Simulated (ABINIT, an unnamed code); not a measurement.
# A GW run on BP (P6_3mc) in ABINIT, with inputs changed, part 2 of 2

A base run on BP (P6_3mc), then changed inputs.

ABINIT 10.8.3.22 (patched build); LDA and many-body steps on it, plane waves. Known limits of the many-body steps: not at the basis limit; coarse k mesh.

So far. Step 2 (Screening, 3×3×2 mesh, 51 bands, screening to 114.3 eV): Local fields lower ε∞ by 10 %. On a Γ-centred mesh this coarse the value itself is usually too large, while a short band sum pulls it down. Step 3 (Base): The gap on the mesh goes from 0.92 eV to 1.62 eV, a correction of +0.70 eV.

## Step 4: Smaller part of the screening matrix

Level of this step: G0W0 on LDA, plane waves, norm-conserving pseudopotentials (ABINIT).

run.abi

```
acell 3*1.0 Angstrom
rprim 
  3.188315636131 0.000000000018 0.000000000000
  -1.594157818081 2.761162336164 0.000000000000
  0.000000000000 0.000000000000 5.290073530000
ntypat 2
znucl 5 15
natom 4
typat 1 1 2 2
xred 
  0.666666666667 0.333333333333 0.500407340000
  0.333333333333 0.666666666667 0.000407340000
  0.666666666667 0.333333333333 0.874592660000
  0.333333333333 0.666666666667 0.374592660000
pp_dirpath "pseudos"
pseudos "B.upf, P.upf"
ecut 34
ngkpt 3 3 2
nshiftk 1
shiftk 0 0 0
kptopt 1
chksymbreak 0
istwfk *1
occopt 1
irdwfk 1
optdriver 4
nband 51
gwcalctyp 0
ecutsigx 34
symsigma 1
nkptgw 2
kptgw 
  0.0000000000 0.0000000000 0.0000000000
  0.3333333333 0.3333333333 0.0000000000
bdgw 
  7 10
  6 11
ecuteps 2.1
irdscr 1
ppmodel 1
indata_prefix "in"
outdata_prefix "out"
tmpdata_prefix "tmp"
```

Launch:

```console
$ abinit run.abi > log
```

Log:

```text
.Version 10.8.3.22 of ABINIT. v10.8.2 released Aug 2026.

 Symmetries : space group P6_3 m c (#186); Bravais hP (primitive hexag.)
[... echo of the input left out ...]
== DATASET  1 ==================================================================
-   mpi_nproc: 1, omp_nthreads: -1 (-1 if OMP is not activated)

--- !DatasetInfo
iteration_state: {dtset: 1, }
dimensions: {natom: 4, nkpt: 6, mband: 51, nsppol: 1, nspinor: 1, nspden: 1, mpw: 2994, }
cutoff_energies: {ecut:  34.0, pawecutdg:  -1.0, }
electrons: {nelect:   1.60000000E+01, charge:   0.00000000E+00, occopt:   1.00000000E+00, tsmear:   1.00000000E-02, }

 SIGMA: Calculation of the GW corrections

 Based on a program developped by R.W. Godby, V. Olevano, G. Onida, and L. Reining.
 Incorporated in ABINIT by V. Olevano, G.-M. Rignanese, and M. Torrent.
.Using double precision arithmetic ; gwpc =  8

[... cell and pseudopotentials left out ...]
--------------------------------------------------------------------------------

 ==== K-mesh for the wavefunctions ====
 Number of points in the irreducible wedge :     6
[... list of points left out ...]
 Together with 12 symmetry operations and time-reversal symmetry
 yields    18 points in the full Brillouin Zone.

 ==== Q-mesh for screening function ====
 Number of points in the irreducible wedge :     6
[... list of points left out ...]
 Together with 12 symmetry operations and time-reversal symmetry
 yields    18 points in the full Brillouin Zone.

 vcoul_init : cutoff-mode = AUXILIARY_FUNCTION
 q-points for optical limit:   1
     1)      0.000010    0.000020    0.000030
 setmesh: FFT mesh size selected  =    27x   27x   54
          total number of points  =        39366

 Number of electrons calculated from density =   16.0000; Expected =   16.0000
[...]
number of omega for Sigma on real axis              0
 max omega for Sigma on real axis  [eV]           0.00
 zcut for avoiding poles [eV]                     0.10

 EPSILON^-1 parameters (SCR file):
 dimension of the eps^-1 matrix on file            135
 dimension of the eps^-1 matrix used                37
 number of plane-waves for wavefunctions          2973
 number of bands                                    51
 number of q-points in IBZ                           6
 number of frequencies                               2
 number of real frequencies                          1
 number of imag frequencies                          1

 matrix elements of self-energy operator (all in [eV])

 Perturbative Calculation

--- !SelfEnergy_ee
iteration_state: {dtset: 1, }
kpoint     : [   0.000,    0.000,    0.000, ]
spin       : 1
KS_gap     :    2.730
QP_gap     :    3.393
Delta_QP_KS:    0.664
data: !SigmaeeData |
     Band     E0 <VxcDFT>   SigX SigC(E0)      Z dSigC/dE  Sig(E)    E-E0       E
        7   7.603 -13.385 -15.355   2.256   0.806  -0.241 -13.154   0.230   7.833
        8   7.603 -13.385 -15.355   2.256   0.806  -0.241 -13.154   0.230   7.833
        9  10.332 -11.841  -6.800  -3.934   0.808  -0.237 -10.947   0.894  11.226
[...]
--- !SelfEnergy_ee
iteration_state: {dtset: 1, }
kpoint     : [   0.333,    0.333,    0.000, ]
spin       : 1
KS_gap     :    5.738
QP_gap     :    6.523
Delta_QP_KS:    0.785
data: !SigmaeeData |
     Band     E0 <VxcDFT>   SigX SigC(E0)      Z dSigC/dE  Sig(E)    E-E0       E
[...]
10  14.875 -12.471  -5.829  -5.023   0.785  -0.275 -11.201   1.270  16.145
       11  14.875 -12.471  -5.829  -5.023   0.785  -0.275 -11.201   1.270  16.145

== END DATASET(S) ==============================================================
================================================================================

 -outvars: echo values of variables after computation  --------
           etotal      0.0000000000E+00
            nband          51
             nkpt           6
          spgroup         186
 [... the other variables as echoed above ...]

 Calculation completed.
```

This step gave:

```yaml
g0w0_gap_on_the_points_computed: 1.396 eV
starting_gap_on_the_mesh: 0.9249 eV
k_of_the_valence_top: 0, 0, 0
k_of_the_conduction_bottom: 0.3333, 0.3333, 0
z_at_the_valence_top: 0.806
z_at_the_conduction_bottom: 0.821
least_direct_g0w0_gap_on_the_computed_points: 3.393 eV
```

## Step 5: Another k mesh than the file's

Changes to run.abi since step 4:

```diff
@@ -17,3 +17,3 @@
 ecut 34
-ngkpt 3 3 2
+ngkpt 4 4 3
 nshiftk 1
@@ -37,3 +37,3 @@
   6 11
-ecuteps 2.1
+ecuteps 4.2
 irdscr 1
```

Launch:

```console
$ abinit run.abi > log
```

Log:

```text
.Version 10.8.3.22 of ABINIT. v10.8.2 released Aug 2026.

 Symmetries : space group P6_3 m c (#186); Bravais hP (primitive hexag.)
================================================================================
 Values of the parameters that define the memory need of the present run
     intxc =       0    ionmov =       0      iscf =       7    lmnmax =       6
     lnmax =       6     mgfft =      54  mpssoang =       3    mqgrid =    3001
     natom =       4  nloc_mem =       1    nspden =       1   nspinor =       1
    nsppol =       1      nsym =      12    n1xccc =    2501    ntypat =       2
    occopt =       1   xclevel =       1
-    mband =          51        mffmem =           1         mkmem =           8
       mpw =        2990          nfft =       55296          nkpt =           8
================================================================================
  Rough estimation (10% accuracy) of disk space for files :
================================================================================

--------------------------------------------------------------------------------
------------- Echo of variables that govern the present computation ------------
--------------------------------------------------------------------------------
 -outvars: echo values of preprocessed input variables --------
            acell      1.8897261259E+00  1.8897261259E+00  1.8897261259E+00 Bohr

             bdgw           7      10       6      11
      chksymbreak           0
             ecut      3.40000000E+01 Hartree
          ecuteps      4.20000000E+00 Hartree
         ecutsigx      3.40000000E+01 Hartree
          ecutwfn      3.40000000E+01 Hartree
-          fftalg         112
           irdscr           1
           irdwfk           1

[...]
SIGMA: Calculation of the GW corrections

 Based on a program developped by R.W. Godby, V. Olevano, G. Onida, and L. Reining.
 Incorporated in ABINIT by V. Olevano, G.-M. Rignanese, and M. Torrent.
.Using double precision arithmetic ; gwpc =  8

 Real(R)+Recip(G) space primitive vectors, cartesian coordinates (Bohr,Bohr^-1):
 R(1)=  6.0250434  0.0000000  0.0000000  G(1)=  0.1659739  0.0958251  0.0000000
 R(2)= -3.0125217  5.2178406  0.0000000  G(2)=  0.0000000  0.1916502  0.0000000
 R(3)=  0.0000000  0.0000000  9.9967902  G(3)=  0.0000000  0.0000000  0.1000321
 Unit cell volume ucvol=  3.1427625E+02 bohr^3
 Angles (23,13,12)=  9.00000000E+01  9.00000000E+01  1.20000000E+02 degrees

--- Pseudopotential description ------------------------------------------------
- B Generated using ONCVPSP code by D. R. Hamann
-  5.00000   3.00000  180309                  znucl, zion, pspdat
12 -1012 1 -1 1498                            pspcod,pspxc,lmax,lloc,mmax
     nproj     2     2     0
  pspatm : epsatm=    3.19369156
         --- l  ekb(1:nproj) -->
[...]
pspatm: atomic psp has been read  and splines computed

- P Generated using ONCVPSP code by D. R. Hamann
- 15.00000   5.00000  180309                  znucl, zion, pspdat
12 -1012 2 -1 1298                            pspcod,pspxc,lmax,lloc,mmax
     nproj     2     2     2
  pspatm : epsatm=    7.03163270
         --- l  ekb(1:nproj) -->
[...]
1    3.452929    0.907117
             2   -3.024864   -0.802189
 pspatm: atomic psp has been read  and splines computed

   3.27210376E+02                                ecore*ucvol(ha*bohr**3)
--------------------------------------------------------------------------------

--- !ERROR
message: |
    Cannot continue, basic dimensions/parameters reported in the header do not agree with input file.
    Check consistency between the content of the WFK external file and the input file.

--- from the log ---
Cannot continue, basic dimensions/parameters reported in the header do not agree with input file.
    Check consistency between the content of the WFK external file and the input file.
```

The run stopped with an error.

The program's words: Cannot continue, basic dimensions/parameters reported in the header do not agree with input file. Check consistency between the content of the WFK external file and the input file.

The fault put into this input: another k mesh than the file's.

## Step 6: The runs together

| run | mesh | bands | screening cutoff (eV) | DFT gap (eV) | gap on the mesh (eV) | direct (eV) | ε∞ used |
| --- | --- | --- | --- | --- | --- | --- | --- |
| base | 3×3×2 | 51 | 114.3 | 0.925 | 1.623 | 3.547 | 12.92 |
| smaller part of the screening matrix | 3×3×2 | 51 | 57.1 | 0.925 | 1.396 | 3.393 | 12.92 |

## Step 7: Summary of results

```yaml
base: 1.623 eV
smaller_part_of_the_screening_matrix: 1.396 eV
known_limits: not at the basis limit; coarse k mesh
```

**Reading.** Smaller part of the screening matrix: −0.227 eV against base (keys changed: ecuteps). Bands and cutoff are finite, so the gap is not at the basis limit. The miss can reach some tenths of an eV and take either sign; the mesh is an error of its own. In the G0W0 runs levels were corrected at 2 k points alone, so a gap called «on the mesh» is the least over those, and an edge elsewhere would be missed. The 3×3×2 mesh is coarse for this cell, which bears on the long-range parts of exchange and screening.

[Paths, hosts, dates, memory and timing lines, banners, echoed tables and standing remarks are left out of the program output.]

[Logs are printed without paths, hosts, clocks, repeated set-up lines and the standing remarks that a program may print on its own settings, such as how far it seeks lower states.]

[Runs of the session that timed out or met a known fault of the program may be left out.]

[Hosts, paths, dates, database ids (printed as entryN), source tags and the programs' standing remarks are cut or masked in the printed files.]

[G0W0 gaps are taken among the corrected bands and points alone; a level outside them can change the order at an edge.]

[Where the unnamed code stands beside ABINIT at settings called matched, ABINIT's density can come from a denser mesh and the files from another edition; pairs whose starting gaps differed by over 0.03 eV were left out, so agreement reads better than it is.]
